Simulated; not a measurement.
# Re_W in Na2WO4 (Fd-3m): charge-transition levels and formation energies

Charge states of Re_W in Na2WO4 (Fd-3m), set against the band edges. Model: a cell of 56 host atoms with 1 W taken out and 1 Re put in.

Main program and level: unnamed code; place-levels on PBEsol runs: charge-transition levels and formation energies with image-charge correction and potential alignment at the atomic sites.

Report form: the programs' logs are mostly left out.

## (1) The structure

The cell holds 56 atoms: 16 Na, 7 W, 1 Re and 32 O. Its edges and angles: a = 9.109 Å, b = 9.109 Å, c = 9.109 Å, α = 90.0°, β = 90.0°, γ = 90.0°. It derives from Na2WO4 (space group Fd-3m). Nearest the centre at fractional (0.500, 0.500, 0.500): Re24 at 0.00 Å, O53 at 1.79 Å, O42 at 1.79 Å, O47 at 1.79 Å, O52 at 1.79 Å, O25 at 3.75 Å, O31 at 3.75 Å, O26 at 3.75 Å.

The host's dielectric constants go in as inputs: 2.87 for the electrons alone, 6.09 with the ions, computed on the host (DFPT, PBEsol).

The cell's shortest repeat is 9.1 Å.

## (2) Charge states

A transition level is the Fermi level at which two charge states cost the same, so each charge needs its own total energy, at its own relaxed structure.

Random displacements of about 0.05 Å break the site symmetry at the start, so that the relaxation can reach a distorted minimum if there is one. Forces are taken at the zone centre alone. The cell holds 2 electrons more than the neutral one, with a uniform background that keeps it neutral on the whole. The electron count is odd, so at least one spin is unpaired; this run locks the moment at 1 μB.

One state's input; the others differ in charge, spin, start and seed, and in occupations where the table says so.

File qm2_M1.relax/input.yaml:

```yaml
crystal:
  lattice:
    - [9.10910608, 0.0, 0.0]
    - [0.0, 9.10910608, 0.0]
    - [0.0, 0.0, 9.10910608]
  atoms:
    - { symbol: Na, position: [0.125, 0.375, 0.375] }
    - { symbol: Na, position: [0.125, 0.875, 0.875] }
[... 2 atom lines left out ...]
    - { symbol: Na, position: [0.375, 0.125, 0.375] }
[... 5 atom lines left out ...]
    - { symbol: Na, position: [0.875, 0.375, 0.625] }
[... 2 atom lines left out ...]
    - { symbol: Na, position: [0.125, 0.625, 0.625] }
[... 9 atom lines left out ...]
    - { symbol: Re, position: [0.5, 0.5, 0.5], spin: 1.0 }
    - { symbol: O, position: [0.36328797, 0.13671203, 0.63671203] }
    - { symbol: O, position: [0.36328797, 0.63671203, 0.13671203] }
[... 1 atom line left out ...]
    - { symbol: O, position: [0.86328797, 0.63671203, 0.63671203] }
    - { symbol: O, position: [0.13671203, 0.36328797, 0.63671203] }
[... 1 atom line left out ...]
    - { symbol: O, position: [0.63671203, 0.36328797, 0.13671203] }
    - { symbol: O, position: [0.63671203, 0.86328797, 0.63671203] }
[... 1 atom line left out ...]
    - { symbol: O, position: [0.13671203, 0.63671203, 0.36328797] }
    - { symbol: O, position: [0.63671203, 0.13671203, 0.36328797] }
    - { symbol: O, position: [0.63671203, 0.63671203, 0.86328797] }
    - { symbol: O, position: [0.36328797, 0.36328797, 0.86328797] }
    - { symbol: O, position: [0.36328797, 0.86328797, 0.36328797] }
    - { symbol: O, position: [0.86328797, 0.36328797, 0.36328797] }
[... 2 atom lines left out ...]
    - { symbol: O, position: [0.38671203, 0.61328797, 0.61328797] }
[... 4 atom lines left out ...]
    - { symbol: O, position: [0.61328797, 0.38671203, 0.61328797] }
[... 4 atom lines left out ...]
    - { symbol: O, position: [0.61328797, 0.61328797, 0.38671203] }
    - { symbol: O, position: [0.38671203, 0.38671203, 0.38671203] }
[... 2 atom lines left out ...]
    - { symbol: O, position: [0.88671203, 0.88671203, 0.38671203] }
  host:
    repeats: [1, 1, 1]
    atoms:
      - { symbol: Na, position: [0.125, 0.375, 0.375] }
      - { symbol: Na, position: [0.125, 0.875, 0.875] }
      # ... 54 more atoms of the perfect host
total_charge: -2
basis:
  ecutwfc: 420
  xc_grid: 2
hamiltonian:
  xc: pbesol
kpoints:
  mp_grid: { grid: [1, 1, 1] }
magnetization:
  spin_polarized: true
  initial_magnetization: 1
  spin_locking: { lock_magnetization: hard }
scf:
  occupations: { method: fixed }
  max_iter: 60
output:
  forces: true
  charged_corrections:
    epsilon: 2.87
    static_epsilon: 6.09
    defect_position: [0.5, 0.5, 0.5]
relax:
  f_tol: 0.02
  max_steps: 80
  random_displacement: { amplitude: 0.05, seed: 3845 }
checkpoint:
  write: "../qm2_M1.relax.run"
  compress: false
  write_wavefunctions: true
  write_every: 100000
```

On the command line:

```bash
$ dft run input.yaml --threads 4 --pin off --max-ram 6594MiB --backend cpu --events-out ev --progress --plain --runs-dir out
```

The run of this state that the levels use, under PBEsol:

File qm2_M1.point/input.yaml:

```yaml
crystal:
  checkpoint: "../qm2_M1.relax.run"
  host: checkpoint
total_charge: -2
basis:
  ecutwfc: 420
  xc_grid: 2
hamiltonian:
  xc: pbesol
kpoints:
  mp_grid: { grid: [1, 1, 1] }
magnetization:
  spin_polarized: true
  initial_magnetization: 1
  spin_locking: { lock_magnetization: hard }
scf:
  occupations: { method: fermi_dirac, width: 0.01 }
  max_iter: 60
output:
  forces: true
  eigenvalues: true
  charged_corrections:
    epsilon: 2.87
    static_epsilon: 6.09
    defect_position: [0.5, 0.5, 0.5]
  eigenstates: { localisation: true }
  populations: true
  efg: {}
checkpoint:
  read: "../qm2_M1.relax.run"
  write: "../qm2_M1.point.run"
  compress: false
  write_wavefunctions: false
  write_every: 100000
```

Relaxations under PBEsol at the zone centre alone; times on 4 threads of Arm Neoverse V2, shared host:

| charge | moment (μB) | occupations | outcome | steps | largest displacement against the far atoms (Å) | time |
| --- | --- | --- | --- | --- | --- | --- |
| −2 | 1 | fixed | converged | 13 | 0.19 | 1.8 min |
| −2 | 3 | fixed | converged | 4 | 0.06 | 36 s |
| −1 | 0 | fixed | not converged | - | - | 14 s |
| −1 | 0 | fermi-dirac | converged | 9 | 0.41 | 46 s |
| −1 | 2 | fixed | converged | 8 | 0.09 | 72 s |
| 0 | 1 | fixed | converged | 6 | 0.15 | 48 s |
| +1 | 0 | fixed | converged | 4 | 0.08 | 17 s |

Single points under PBEsol at the zone centre alone; times on 4 threads of Arm Neoverse V2, shared host:

| charge | moment (μB) | occupations | outcome | time |
| --- | --- | --- | --- | --- |
| −2 | 1 | fermi-dirac | converged | 13 s |
| −2 | 3 | fermi-dirac | converged | 13 s |
| −1 | 0 | fermi-dirac | converged | 3.9 s |
| −1 | 2 | fermi-dirac | converged | 14 s |
| 0 | 1 | fermi-dirac | converged | 13 s |
| +1 | 0 | fermi-dirac | converged | 4.7 s |

Distances (Å) from Re24 to the nearest atoms after relaxation with PBEsol:

| charge | moment (μB) | 1. | 2. | 3. | 4. | 5. | 6. |
| --- | --- | --- | --- | --- | --- | --- | --- |
| −2 | 1 | O 1.82 | O 1.82 | O 1.87 | O 1.87 | Na 3.66 | Na 3.66 |
| −2 | 3 | O 1.85 | O 1.85 | O 1.85 | O 1.85 | Na 3.72 | Na 3.72 |
| −1 | 0 | O 1.81 | O 1.81 | O 1.81 | O 1.81 | Na 3.66 | Na 3.66 |
| −1 | 2 | O 1.84 | O 1.84 | O 1.84 | O 1.84 | Na 3.71 | Na 3.71 |
| 0 | 1 | O 1.78 | O 1.78 | O 1.78 | O 1.78 | O 3.72 | O 3.72 |
| +1 | 0 | O 1.73 | O 1.73 | O 1.73 | O 1.73 | O 3.69 | O 3.69 |

## (3) Placing the levels, PBEsol

A charged cell interacts with its images and the background, and its potential has another zero than the host's. place-levels removes the first by a point-charge model, screened by the static dielectric constant since the ions have relaxed around the charge, and the second by comparing potentials at atoms far from the defect.

The host is a run of the defect-free crystal in the same cutoffs, grids and k-points, so that basis and sampling errors cancel in part in the differences. Chemical potentials are energies per atom of W (bcc) and Re (hcp), run with the same functional and cutoff.

File levels.point.yaml:

```yaml
host:
  run: host.point.run
states: [qm2_M1.point.run, qm2_M3.point.run, qm1.point.run, qm1_M2.point.run, q0_M1.point.run, qp1.point.run]
geometry_from:
  qm2_M1.point.run: qm2_M1.relax.run
  qm2_M3.point.run: qm2_M3.relax.run
  qm1.point.run: qm1.relax_smeared.run
  qm1_M2.point.run: qm1_M2.relax.run
  q0_M1.point.run: q0_M1.relax.run
  qp1.point.run: qp1.relax.run
  host.point.run: host.relax.run
chemical_potentials:
  W:
    energy: -10256.565169
    dataset: "<sha256 of the dataset>"
  Re:
    energy: -10737.248217
    dataset: <sha256 of the dataset>
```

On the command line:

```bash
$ dft place-levels levels.point.yaml -- --threads 4 --pin off --max-ram 6594MiB
```

Elapsed: 0.42 s, on 4 threads of Arm Neoverse V2, shared host.

Levels between the charges placed, in eV above the valence top:

|  | gap (eV) | (+1/0) | (0/−1) | (−1/−2) |
| --- | --- | --- | --- | --- |
| PBEsol | 4.98 | 3.30 | 4.54 | 5.94 |

Corrections by state:

| charge | moment (μB) | image terms and alignment (eV) | band filling (eV) | ε used | over the lowest of its charge, as the program ranks them, band filling apart (eV) |
| --- | --- | --- | --- | --- | --- |
| +1 | 0.0 | 0.355 | - | 6.09 | 0.000 |
| 0 | 1.0 | 0.000 | - | - | 0.000 |
| −1 | 0.0 | 0.334 | - | 6.09 | 0.000 |
| −2 | 3.0 | 1.119 | - | 6.09 | 0.000 |
| −1 | 2.0 | 0.328 | - | 6.09 | 0.281 |
| −2 | 1.0 | 1.152 | - | 6.09 | 0.008 |

From the program's caveats on the states, each cut to its opening words:

- charge +1, −1, −2 (3 μB), −1 (2 μB), −2 (1 μB): how wide its charge is, is not read beside other atoms or cores, and a band state would take no correction
- charge +1, 0 (1 μB), −1, −2 (3 μB), −1 (2 μB), −2 (1 μB): its only k-point is the zone centre, where a defect's energies can be off by tenths of an eV or more
- charge +1, 0 (1 μB), −1, −2 (3 μB): a level lies in a band, but no band-filling correction could be formed, because of charge -2: the change also turns a spin, or the two runs' moments point [...]
- charge +1, −2 (1 μB): its displacements don't fall off away from the defect: farther atoms stand 0.04 Å off the host's places
- charge 0 (1 μB): its displacements don't fall off away from the defect: farther atoms stand 0.016 Å off the host's places
- charge 0 (1 μB), −2 (3 μB), −1 (2 μB), −2 (1 μB): flagged: stability check not made
- charge −1: its alignment with the host at atomic sites is doubtful: the mean over the far sites moves by -0.0844 eV from their farther parts to their nearer, more than [...]
- charge −1: its displacements don't fall off away from the defect: farther atoms stand 0.026 Å off the host's places
- charge −2 (3 μB): its alignment with the host at atomic sites is doubtful: the mean over the far sites moves by -0.0576 eV from their farther parts to their nearer, more than [...]
- charge −2 (3 μB): its displacements don't fall off away from the defect: farther atoms stand 0.025 Å off the host's places
- charge −1 (2 μB): its displacements don't fall off away from the defect: farther atoms stand 0.024 Å off the host's places
- charge −2 (1 μB): its alignment with the host at atomic sites is doubtful: the mean over the far sites moves by -0.1063 eV from their farther parts to their nearer, more than [...]

Chemical potentials of the elements' reference phases, run alike. Formation energies (elemental references), with the Fermi level at the valence top and at the conduction bottom (gap 4.98 eV):

| charge | at valence top (eV) | at conduction bottom (eV) | correction included (eV) |
| --- | --- | --- | --- |
| +1 | 0.05 | 5.03 | 0.35 |
| 0 | 3.36 | 3.36 | 0.00 |
| −1 | 7.90 | 2.93 | 0.33 |
| −2 | 13.85 | 3.89 | 1.12 |

Fermi level (eV), lowest formation energy (eV) and a bar:
```
     0.00       0.05 
     0.45       0.51 ####
     0.90       0.96 ########
     1.36       1.41 ############
     1.81       1.86 ################
     2.26       2.31 #####################
     2.72       2.77 #########################
     3.17       3.22 #############################
     3.62       3.36 ##############################
     4.07       3.36 ##############################
     4.52       3.36 ##############################
     4.98       2.93 ##########################
```

Transition levels lie at 3.30 eV (+1/0) and 4.54 eV (0/−1) above the valence top.

## (4) A changed set-up

In this try the input is made faulty on purpose, to show what that does.

A choice is tested by changing it alone.

levels.try0.yaml is levels.point.yaml with these lines changed:

```diff
+epsilon: 1.0001
+static_epsilon: 1.0001
```

On the command line:

```bash
$ dft place-levels levels.try0.yaml -- --threads 4 --pin off --max-ram 6594MiB
```

It took 0.41 s on 4 threads of Arm Neoverse V2, shared host.

The change: no screening of the image charge.

Levels in eV above the valence top; the changed ones are not the defect's:

|  | gap (eV) | (+1/0) | (0/−1) | (−1/−2) |
| --- | --- | --- | --- | --- |
| changed | 4.98 | 2.18 | 5.66 | 9.30 |
| as set up | 4.98 | 3.30 | 4.54 | 5.94 |

The largest shift is 3.36 eV.

## (5) What a wrong or other choice does

The levels are placed again with one choice changed, to see how much they rest on it.

levels.try1.yaml is levels.point.yaml with these lines changed:

```diff
+epsilon: 3.82
+static_epsilon: 8.1
```

On the command line:

```bash
$ dft place-levels levels.try1.yaml -- --threads 4 --pin off --max-ram 6594MiB
```

The job ended after 0.41 s (4 threads of Arm Neoverse V2, shared host).

The change: dielectric constants a third too high.

Levels in eV above the valence top; the changed ones are not the defect's:

|  | gap (eV) | (+1/0) | (0/−1) | (−1/−2) |
| --- | --- | --- | --- | --- |
| changed | 4.98 | 3.36 | 4.49 | 5.78 |
| as set up | 4.98 | 3.30 | 4.54 | 5.94 |

The largest shift is 0.16 eV.

## (6) Summary of results

| Property | Result |
| --- | --- |
| gap of the host | 4.98 eV (PBEsol) |
| level (plus 1/0) | 3.30 eV above the valence top |
| level (0/minus 1) | 4.54 eV above the valence top |
| level (minus 1/minus 2) | 5.94 eV above the valence top, past the conduction bottom |
| lowest of the charges placed, just above the valence top (0.02 eV) | +1 |
| lowest of the charges placed, just below the conduction bottom (0.02 eV) | −1 |
| lowest formation energy at mid-gap of the charges run, elemental references | 2.54 eV |

In words: Of the charges placed (−2, −1, 0 and +1), the lowest changes at 3.30 eV (+1/0) and 4.54 eV (0/−1) above the valence top, in a gap of 4.98 eV. Charges above +1 were not placed, so these runs say nothing of levels that involve them. States placed: +1 at 0 μB; 0 at 1 μB; −1 at 0 μB and 2 μB; −2 at 3 μB and 1 μB. Other spin states or structures, where not listed, weren't placed. Re is taken at its element; compounds, which aren't counted here, bound the chemical potentials and would shift these formation energies. The host's edges are those of its k-mesh, which holds the zone centre of the supercell; an edge off that mesh would narrow the gap. The program doubts the alignment of potentials for at least one state, a sign that the cell is small. Keep in mind: sampling at the zone centre alone can move energies of charged and open-shell states by tenths of an eV or more in cells of this size; PBEsol makes the gap too small and tends to spread out bound carriers; where a gas molecule sets a chemical potential or the host's formation energy, its binding is uncorrected; spin–orbit coupling, which can matter with heavy atoms, is left out.

[Logs are printed without paths, hosts, clocks, repeated set-up lines and the standing remarks that a program may print on its own settings, such as how far it seeks lower states.]

[Hosts, paths, dates, database ids (printed as entryN), source tags and the programs' standing remarks are cut or masked in the printed files.]

[Where a table of states has a column of steps, it counts the stored structures, which are thinned; the runs took as many ionic steps or more.]

[A defect's name tells the site on which it was built; relaxed atoms can leave that site.]

[For some hosts the program warned that the k-mesh of the response run may be too coarse for force constants and the static dielectric constant; such warnings are not shown here.]
